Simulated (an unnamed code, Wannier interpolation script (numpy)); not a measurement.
# HfTc: Hall response under strain

Aim: follow the Hall conductivities of HfTc as the cell is strained.

Calculated with the unnamed code; PBE, plane waves, spinors with spin–orbit coupling; Wannier interpolation.

**1. The starting structure**

The structure is cubic, space group Pm-3m (No. 221). The conventional cell has a = 3.270 Å, b = 3.270 Å, c = 3.270 Å, α = 90.00°, β = 90.00°, γ = 90.00°. Nearest to Hf lie 8 Tc at 2.83 Å. Nearest to Tc lie 8 Hf at 2.83 Å. Farther neighbours are not listed.

As a file:

```cif
data_structure
_symmetry_space_group_name_H-M 'Pm-3m'
_symmetry_Int_Tables_number 221
_cell_length_a 3.2700
_cell_length_b 3.2700
_cell_length_c 3.2700
_cell_angle_alpha 90.000
_cell_angle_beta 90.000
_cell_angle_gamma 90.000
_cell_volume 34.97
loop_
_atom_site_label
_atom_site_type_symbol
_atom_site_symmetry_multiplicity
_atom_site_Wyckoff_symbol
_atom_site_fract_x
_atom_site_fract_y
_atom_site_fract_z
_atom_site_occupancy
Hf1 Hf 1 a 0.00000 0.00000 0.00000 1
Tc1 Tc 1 b 0.50000 0.50000 0.50000 1
```

The cell is taken from the Crystallography Open Database. 

**2. SCF on spinors, the unnamed code**

Without spin–orbit coupling the spin Hall conductivity of a non-magnetic crystal vanishes, so the run uses two-component states. It also sets the energy scale for the windows of the Wannier step. A path through the zone is solved too, as a test for the model.

File input.yaml:

```yaml
crystal:
  lattice:
    - [3.27, 0.0, 0.0]
    - [0.0, 3.27, 0.0]
    - [0.0, 0.0, 3.27]
  atoms:
    - { symbol: Hf, position: [0.0, 0.0, 0.0] }
    - { symbol: Tc, position: [0.5, 0.5, 0.5] }
kpoints:
  mp_grid: { grid: [7, 7, 7] }
  band_path:
    path:
      - [0.0, 0.0, 0.0]
      - [0.0, 0.5, 0.0]
      - [0.5, 0.5, 0.0]
      - [0.0, 0.0, 0.0]
      - [0.5, 0.5, 0.5]
      - [0.0, 0.5, 0.0]
    npoints: 15
scf:
  occupations: { method: fermi_dirac, width: 0.05 }
  n_extra_bands: 27
  max_iter: 120
hamiltonian:
  xc: pbe
magnetization:
  noncollinear: true
  spin_orbit: true
output:
  write_bands: true
  eigenvalues: true
checkpoint:
  write: ck
```

Run with:

```sh
$ dft run input.yaml --threads 2 --pin off --max-ram 5120MiB --backend cpu --events-out ev --progress --plain --runs-dir out
```

Numbers of over 12 decimals in the logs are rounded to 6 here.

Output:

```text
scf.n_extra_bands = 27 over 41 filled bands (N_el = 41.0): the run solves 68 bands
Engine: dft, aarch64-unknown-linux-gnu
Pseudopotentials: kind: paw_fr
Pseudopotential: Hf, paw_fr, valence charge 26, recommended cutoff 420 eV (normal), Hf.paw#standard-fr
Pseudopotential: Tc, paw, valence charge 15, recommended cutoff 500 eV (normal), Tc.paw
Functional definition: PBE
  parameter kappa = 0.804
[...]
k-point 0: bands = [... 37 lower, 21.0604, 21.0604, 21.0604, 21.2609, 21.2609, 24.7035, 24.7035, 24.7035, ... 23 higher]
  k-point 1: bands = [... 37 lower, 21.0005, 21.0967, 21.0967, 21.3156, 21.3156, 24.1559, 24.1559, 24.8651, ... 23 higher]
  k-point 2: bands = [... 37 lower, 20.9041, 21.0752, 21.0752, 21.6294, 21.6294, 22.8817, 22.8817, 24.6265, ... 23 higher]
  k-point 19: bands = [... 37 lower, 20.4567, 20.5116, 20.5116, 20.5655, 20.5655, 23.3532, 23.3532, 23.3653, ... 23 higher]
[key lines of the parts left out:]
SCF converged after 9 iterations
Magnetization: |M| = 0.0000 μB,  M = (+0.0000, +0.0000, +0.0000) μB
Free energy (F): -21139.383606 eV
Fermi energy:    21.284748 eV
```

The job ended after 39 s (2 threads of Arm Neoverse N1, shared host; peak memory 0.54 GiB; 76 s of CPU time).

This step gave:

- Fermi energy: 21.28 eV

The run, held to time reversal, converged; its Fermi energy lies at 21.28 eV on this program's zero.

**3. Wannier functions**

Hall sums need up to millions of k-points, far too many to solve directly. Wannier functions carry the Hamiltonian from a coarse mesh to any point. States in the frozen window are kept exactly on the mesh, and the wide outer window gives the s and p orbitals states to project on.

Trial orbitals: Hf 6s, Hf 6p, Hf 5d, Tc 5s, Tc 5p and Tc 4d (36 spinor functions). The windows are counted from the Fermi energy of the run before: outer to 36.9 eV above it, frozen to 3.0 eV.

input.yaml, the sections that differ from step 2:

```yaml
kpoints:
  mp_grid: { grid: [7, 7, 7] }
checkpoint:
  read: ck
output:
  wannier:
    kmesh: [4, 4, 4]
    projections:
      - { species: Hf, l: s, shell: 6 }
      - { species: Hf, l: p, shell: 6 }
      - { species: Hf, l: d, shell: 5 }
      - { species: Tc, l: s, shell: 5 }
      - { species: Tc, l: p, shell: 5 }
      - { species: Tc, l: d, shell: 4 }
    seedname: w
    disentanglement:
      window: [14.31, 58.22]
      frozen_window: [14.31, 24.28]
      conv_tol: 1.0e-07
      mix: 1.0
    minimise: true
    conv_tol: 1.0e-05
    max_iter: 1500
    write_tb: true
# crystal, scf, hamiltonian, magnetization: as in step 2
```

Output:

```text
Hf: the file doesn't list 6p, so it is added from the neutral free atom; the dataset's partial waves leave at most 7.4e-4 of an orbital's norm unspanned inside its sphere
Tc: the file doesn't list 5p, so it is added from the neutral free atom; the dataset's partial waves leave at most 2.9e-5 of an orbital's norm unspanned inside its sphere
[...]
Crystal: 2 atoms, lattice volume = 34.966 Å³
[...]
WARN: <dir> 540 periodic images of 508 elements of H(R) lie 4.88e-4 to 1.95e-3 Å beyond their element's nearest image, near the 9.77e-4 Å window within which an element is shared among its images; whether they share it moves the interpolated H(k) by 3.9e-2 eV (Frobenius norm, root mean square over the Brillouin zone); at the model's own mesh points H(k) does not change
[key lines of the parts left out:]
SCF converged after 2 iterations
Magnetization: |M| = 0.0000 μB,  M = (+0.0000, +0.0000, +0.0000) μB
Free energy (F): -21139.383606 eV
Fermi energy:    21.284761 eV
```

Wall time 81 s (2 threads); peak memory 0.81 GiB; 2.6 min of CPU time.

This step gave:

```yaml
gauge_invariant_spread: 35.31 Å²
total_spread: 42.35 Å²
line_searches_of_the_spread: 29
subspace_iterations: 64
mean_miss_of_frozen_states_between_mesh_points: 0.007764 eV
```

The run warns that some states missed the solver's threshold; the test on the path below shows whether that reached the model.

**4. Sums over the zone**

The spin Berry curvature peaks sharply where spin–orbit coupling splits states near the Fermi energy, so the sum is repeated on finer meshes, and a temperature smooths the occupation step.

A script picks the subspace from the projections, lowers the spread by a short descent, and takes spin and orbital operators from the orthonormalised projections. Pairs of states closer than 0.02 eV are damped in the spin and orbital sums (the key broadening serves the optics alone). Meshes are rounded to multiples of the Wannier mesh, and the results are averaged over the point group, which imposes its zeros and equalities. The tops of the windows are set anew from the energies on the Wannier mesh. 

File berry.in:

```
seed = w
model = projections
fermi_energy = 21.28475
temperature = 300
threads = 2
electrons = 11
meshes = 20 20 20  44 44 44  64 64 64
reduce_mesh = true
outer_window = 14.31 57.80
frozen_window = 14.31 24.28
subspace_iterations = 15
spread_steps = 150
start = atomic
broadening = 0.05
bands_file = bands.tsv
path = 0 0 0  0 0.5 0  0.5 0.5 0  0 0 0  0.5 0.5 0.5  0 0.5 0
check_window = 1.5
```

Run with:

```sh
$ python berry.py berry.in
```

Output:

```text
Wannier interpolation of Berry-phase quantities

 bands 102, functions 36, k-points 64 (4 4 4), neighbours 6
 states in the outer window: 60 to 70; frozen: 12 to 20
 subspace: Omega_I = 35.4229 A^2 after 15 iterations; least singular value of the projections 4.12e-02; spread descent 42 steps; share on the trial orbitals 0.9857
 total spread 57.3642 A^2
   n      centre (A)                     spread (A^2)
   1    0.0000    0.0000    0.0000     1.8243
   2    0.0000    0.0000    0.0000     1.8243
   3    0.0000    0.0000    0.0000     2.4502
   4    0.0000    0.0000    0.0000     2.4502
   5    0.0000    0.0000    0.0000     2.4498
   6    0.0000    0.0000    0.0000     2.4498
[...]
sums are averaged over 96 operations of the point group (48 with time reversal)
 Fermi level of the model for 11 electrons at 300 K: 21.3154 eV (+31 meV from the typed one)

 bands on the path within 1.5 eV of the Fermi level: miss against the run's own, r.m.s. 33.4 meV, largest 166 meV (914 levels)
 model ready after 17 s

 anomalous Hall conductivity at the Fermi level (S/cm)
   mesh            T = 0: yz          zx          xy    |  T: yz          zx          xy       seconds   points summed
   20   20   20          0.0         0.0         0.0  |         0.0         0.0         0.0      20.9      8000
   44   44   44          0.0         0.0         0.0  |         0.0         0.0         0.0       9.4      3584
   64   64   64          0.0         0.0         0.0  |         0.0         0.0         0.0      27.9     10560
 mesh 20 20 20: spin Hall z:xy x:yz y:zx     -74.0     -74.0     -74.0; orbital    3028.7    3028.7    3028.7; Nernst   0.000   0.000   0.000
 mesh 44 44 44: spin Hall z:xy x:yz y:zx     -77.2     -77.2     -77.2; orbital    3036.9    3036.9    3036.9; Nernst   0.000   0.000   0.000
 mesh 64 64 64: spin Hall z:xy x:yz y:zx     -77.5     -77.5     -77.5; orbital    3037.4    3037.4    3037.4; Nernst   0.000   0.000   0.000
 largest part removed by the averaging on the shifted mesh 20 20 20 (noise of model and mesh): ahc 0, shc 9, ohc 30

 at the Fermi level, T = 300 K: states below 11.000, density of states 1.574 /eV a cell
[...]
plasma energies xx yy zz (eV):    7.252    7.252    7.252
[...]
spin Hall conductivity ((hbar/e) S/cm); rows current, columns field
   x         0.0        0.0        0.0
             0.0        0.0      -77.5
             0.0       77.5        0.0
   y         0.0        0.0       77.5
             0.0        0.0        0.0
           -77.5        0.0        0.0
   z         0.0      -77.5        0.0
            77.5        0.0        0.0
             0.0        0.0        0.0
 orbital (atom-centred) Hall conductivity ((hbar/e) S/cm); rows current, columns field
   x         0.0        0.0        0.0
             0.0        0.0     3037.4
             0.0    -3037.4        0.0
   y         0.0        0.0    -3037.4
             0.0        0.0        0.0
          3037.4        0.0        0.0
   z         0.0     3037.4        0.0
         -3037.4        0.0        0.0
             0.0        0.0        0.0
[...]
done after 76 s
```

Elapsed: 76 s, on 2 threads; peak memory 0.36 GiB.

Counting electrons on the dense mesh moves the Fermi energy by +31 meV from the typed one; the mesh and smearing of the self-consistent run and the miss of the model all enter. All sums of the script use the moved value.

The model follows the run's bands within 1.5 eV of the Fermi energy to 33 meV r.m.s. and 166 meV at worst, inside the 50 and 400 meV that were set as limits.

On the meshes from coarse to fine the spin Hall component z:xy at 300 K reads -74, -77 and -78 (hbar/e) S/cm. The last step changes it by under 1 %, so at the Fermi energy the sum has settled for this model.

T = 300 K, mesh [64, 64, 64]. Spin Hall conductivity, z:xy = x:yz = y:zx against shift of the Fermi energy, zero at the neutral filling:

| shift of the Fermi energy (eV) | spin Hall conductivity, z:xy = x:yz = y:zx ((hbar/e) S/cm) |
| --- | --- |
| -1.50 | -149 |
| -1.40 | -253 |
| -1.30 | -332 |
| -1.20 | -428 |
| -1.10 | -498 |
| -1.00 | -623 |
| -0.90 | -369 |
| -0.80 | 145 |
| -0.65 | 604 |
| -0.55 | 624 |
| -0.45 | 398 |
| -0.35 | 51.6 |
| -0.25 | -74.8 |
| -0.15 | -101 |
| -0.05 | -98.2 |
| 0.00 | -77.5 |
| 0.05 | -55.8 |
| 0.15 | -26.4 |
| 0.25 | -1.1 |
| 0.35 | 28.6 |
| 0.45 | 63.8 |
| 0.55 | 85.6 |
| 0.65 | 70.9 |
| 0.80 | 67.6 |
| 0.90 | 72.1 |
| 1.00 | 78 |
| 1.10 | 84.6 |
| 1.20 | 92.6 |
| 1.30 | 102 |
| 1.40 | 114 |
| 1.50 | 131 |

**5. The state with spin–orbit coupling, the unnamed code**

The cell is changed (axial strain -0.040, counted from the unstrained cell), and the chain is run anew.

The cell differs from the one that the last finished run ended in (a 3.270 → 3.337 Å, b 3.270 → 3.337 Å, c 3.270 → 3.139 Å).

input.yaml, the sections that differ from step 3:

```yaml
crystal:
  lattice:
    - [3.33742977, 0.0, 0.0]
    - [0.0, 3.33742977, 0.0]
    - [0.0, 0.0, 3.1392]
  atoms:
    - { symbol: Hf, position: [0.0, 0.0, 0.0] }
    - { symbol: Tc, position: [0.5, 0.5, 0.5] }
kpoints:
  mp_grid: { grid: [6, 6, 7] }
  band_path:
    path:
      - [0.0, 0.0, 0.0]
      - [0.0, 0.5, 0.0]
      - [0.5, 0.5, 0.0]
      - [0.0, 0.0, 0.0]
      - [0.0, 0.0, 0.5]
      - [0.0, 0.5, 0.5]
    npoints: 15
output:
  write_bands: true
  eigenvalues: true
checkpoint:
  write: ck
# scf, hamiltonian, magnetization: as in step 3
```

Run with:

```sh
$ dft run input.yaml --threads 2 --pin off --max-ram 5120MiB --backend cpu --events-out ev --progress --plain --runs-dir out
```

Output:

```text
[...]
Crystal: 2 atoms, lattice volume = 34.966 Å³
Basis set: ecut = 500 eV, 891 PW (Γ)
Bands: 68, of which v1, the nominal top of the filled ones, is band 41 counted from 1 (40 counted from 0)
Symmetry: 16 space group operations + 16 with time reversal
[...]
k-points: 40 of 252
Projection manifold: j_resolved (fully-relativistic pseudo-atomic orbitals)
[...]
k-point 0: bands = [... 37 lower, 20.7717, 21.2782, 21.2782, 21.4284, 21.4284, 24.2169, 24.2169, 25.1086, ... 23 higher]
  k-point 1: bands = [... 37 lower, 20.9258, 21.1335, 21.1335, 21.3059, 21.3059, 24.5284, 24.5284, 24.5423, ... 23 higher]
  k-point 2: bands = [... 37 lower, 20.8602, 21.0243, 21.0243, 21.3963, 21.3963, 23.1964, 23.1964, 24.2758, ... 23 higher]
  k-point 39: bands = [... 37 lower, 20.4976, 20.5440, 20.5440, 20.5744, 20.5744, 23.0150, 23.0150, 23.3810, ... 23 higher]
[key lines of the parts left out:]
SCF converged after 9 iterations
Magnetization: |M| = 0.0000 μB,  M = (+0.0000, +0.0000, +0.0000) μB
Free energy (F): -21139.351472 eV
Fermi energy:    21.387628 eV
```

Run time: 52 s. Hardware: 2 threads; peak memory 0.59 GiB; 1.7 min of CPU time.

This step gave:

* Fermi energy: 21.39 eV

The run, held to time reversal, converged; its Fermi energy lies at 21.39 eV on this program's zero.

**6. The Wannier set**

The Wannier step is made anew for this run.

Trial orbitals: Hf 6s, Hf 6p, Hf 5d, Tc 5s, Tc 5p and Tc 4d (36 spinor functions). The windows are counted from the Fermi energy of the run before: outer to 36.9 eV above it, frozen to 3.0 eV.

input.yaml, the sections that differ from step 5:

```yaml
kpoints:
  mp_grid: { grid: [6, 6, 7] }
checkpoint:
  read: ck
output:
  wannier:
    kmesh: [4, 4, 5]
    projections:
      - { species: Hf, l: s, shell: 6 }
      - { species: Hf, l: p, shell: 6 }
      - { species: Hf, l: d, shell: 5 }
      - { species: Tc, l: s, shell: 5 }
      - { species: Tc, l: p, shell: 5 }
      - { species: Tc, l: d, shell: 4 }
    seedname: w
    disentanglement: { window: [14.31, 58.32], frozen_window: [14.31, 24.39] }
# crystal, scf, hamiltonian, magnetization: as in step 5
```

Output:

```text
[...]
Crystal: 2 atoms, lattice volume = 34.966 Å³
Basis set: ecut = 500 eV, 891 PW (Γ)
Bands: 68, of which v1, the nominal top of the filled ones, is band 41 counted from 1 (40 counted from 0)
Symmetry: 16 space group operations + 16 with time reversal
[...]
k-points: 40 of 252
Projection manifold: j_resolved (fully-relativistic pseudo-atomic orbitals)
[...]
k-point 0: bands = [... 37 lower, 20.7717, 21.2783, 21.2783, 21.4284, 21.4284, 24.2169, 24.2169, 25.1086, ... 23 higher]
  k-point 1: bands = [... 37 lower, 20.9258, 21.1336, 21.1336, 21.3060, 21.3060, 24.5285, 24.5285, 24.5424, ... 23 higher]
  k-point 2: bands = [... 37 lower, 20.8603, 21.0244, 21.0244, 21.3964, 21.3964, 23.1964, 23.1964, 24.2758, ... 23 higher]
  k-point 39: bands = [... 37 lower, 20.4976, 20.5440, 20.5440, 20.5745, 20.5745, 23.0151, 23.0151, 23.3810, ... 23 higher]
[key lines of the parts left out:]
SCF converged after 2 iterations
Magnetization: |M| = 0.0000 μB,  M = (+0.0000, +0.0000, +0.0000) μB
Free energy (F): -21139.351472 eV
Fermi energy:    21.387664 eV
```

Elapsed: 2.1 min, on 2 threads; peak memory 0.93 GiB; 4 min of CPU time.

The run warns that some states missed the solver's threshold; the test on the path below shows whether that reached the model.

The run wrote the overlaps, projections and energies for the next step.

**7. Sums over the zone**

The script again builds its own model from the overlaps and sums it.

File berry.in:

```
seed = w
model = projections
fermi_energy = 21.38763
temperature = 300
threads = 2
electrons = 11
meshes = 16 16 20  32 32 40  52 52 65
reduce_mesh = true
outer_window = 14.31 58.08
frozen_window = 14.31 24.39
subspace_iterations = 15
spread_steps = 150
start = atomic
broadening = 0.1
bands_file = bands.tsv
path = 0 0 0  0 0.5 0  0.5 0.5 0  0 0 0  0 0 0.5  0 0.5 0.5
check_window = 1.5
```

Run with:

```sh
$ python berry.py berry.in
```

Output:

```text
Wannier interpolation of Berry-phase quantities

 bands 100, functions 36, k-points 80 (4 4 5), neighbours 6
 states in the outer window: 60 to 68; frozen: 14 to 20
 subspace: Omega_I = 36.1122 A^2 after 15 iterations; least singular value of the projections 4.06e-02; spread descent 41 steps; share on the trial orbitals 0.9864
 total spread 58.6182 A^2
   n      centre (A)                     spread (A^2)
   1    0.0000    0.0000    0.0000     1.8593
   2    0.0000    0.0000    0.0000     1.8593
   3    0.0000    0.0000    0.0000     2.6677
   4    0.0000    0.0000    0.0000     2.6677
   5    0.0000    0.0000    0.0000     2.4876
   6    0.0000    0.0000    0.0000     2.4876
[...]
sums are averaged over 32 operations of the point group (16 with time reversal)
 Fermi level of the model for 11 electrons at 300 K: 21.3697 eV (-18 meV from the typed one)

 bands on the path within 1.5 eV of the Fermi level: miss against the run's own, r.m.s. 27.1 meV, largest 118 meV (1026 levels)
 model ready after 24 s

 anomalous Hall conductivity at the Fermi level (S/cm)
   mesh            T = 0: yz          zx          xy    |  T: yz          zx          xy       seconds   points summed
   16   16   20          0.0         0.0         0.0  |         0.0         0.0         0.0      13.3      5120
   32   32   40          0.0         0.0         0.0  |         0.0         0.0         0.0      15.6      6000
   52   52   65          0.0         0.0         0.0  |         0.0         0.0         0.0      40.2     15680
 mesh 16 16 20: spin Hall z:xy x:yz y:zx    -266.4    -168.2    -197.1; orbital    3571.2    2671.6    2709.3; Nernst   0.000   0.000   0.000
 mesh 32 32 40: spin Hall z:xy x:yz y:zx    -271.3    -181.1    -209.5; orbital    3554.6    2620.5    2730.8; Nernst   0.000   0.000   0.000
 mesh 52 52 65: spin Hall z:xy x:yz y:zx    -265.4    -160.5    -190.4; orbital    3557.9    2684.8    2722.7; Nernst   0.000   0.000   0.000
 largest part removed by the averaging on the shifted mesh 16 16 20 (noise of model and mesh): ahc 0, shc 53, ohc 153

 at the Fermi level, T = 300 K: states below 11.000, density of states 1.579 /eV a cell
[...]
plasma energies xx yy zz (eV):    6.778    6.778    7.858
[...]
spin Hall conductivity ((hbar/e) S/cm); rows current, columns field
   x         0.0        0.0        0.0
             0.0        0.0     -160.5
             0.0      190.4        0.0
   y         0.0        0.0      160.5
             0.0        0.0        0.0
          -190.4        0.0        0.0
   z         0.0     -265.4        0.0
           265.4        0.0        0.0
             0.0        0.0        0.0
 orbital (atom-centred) Hall conductivity ((hbar/e) S/cm); rows current, columns field
   x         0.0        0.0        0.0
             0.0        0.0     2684.8
             0.0    -2722.7        0.0
   y         0.0        0.0    -2684.8
             0.0        0.0        0.0
          2722.7        0.0        0.0
   z         0.0     3557.9        0.0
         -3557.9        0.0        0.0
             0.0        0.0        0.0
[...]
done after 93 s
```

Wall time 93 s (2 threads); peak memory 0.42 GiB.

The model follows the run's bands within 1.5 eV of the Fermi energy to 27 meV r.m.s. and 118 meV at worst, inside the 50 and 400 meV that were set as limits.

On the meshes from coarse to fine the spin Hall component z:xy at 300 K reads -266, -271 and -265 (hbar/e) S/cm. The last step changes it by about 2 %, so at the Fermi energy the sum has settled for this model.

(Part 1 of 2 ends here.)

[Logs and program files are shortened in this print: banners, set-up blocks, solver, clock and traceback lines can be left out without a mark of their own.]

[Logs are printed without paths, hosts, clocks, repeated set-up lines and the standing remarks that a program may print on its own settings, such as how far it seeks lower states.]

[Hosts, paths, dates, database ids (printed as entryN), source tags and the programs' standing remarks are cut or masked in the printed files.]

[Where a cell is said to come from a database of computed structures, the database is the Materials Project.]

[Lattice constants of own cells that a recipe calls measured were typed without a cited source.]
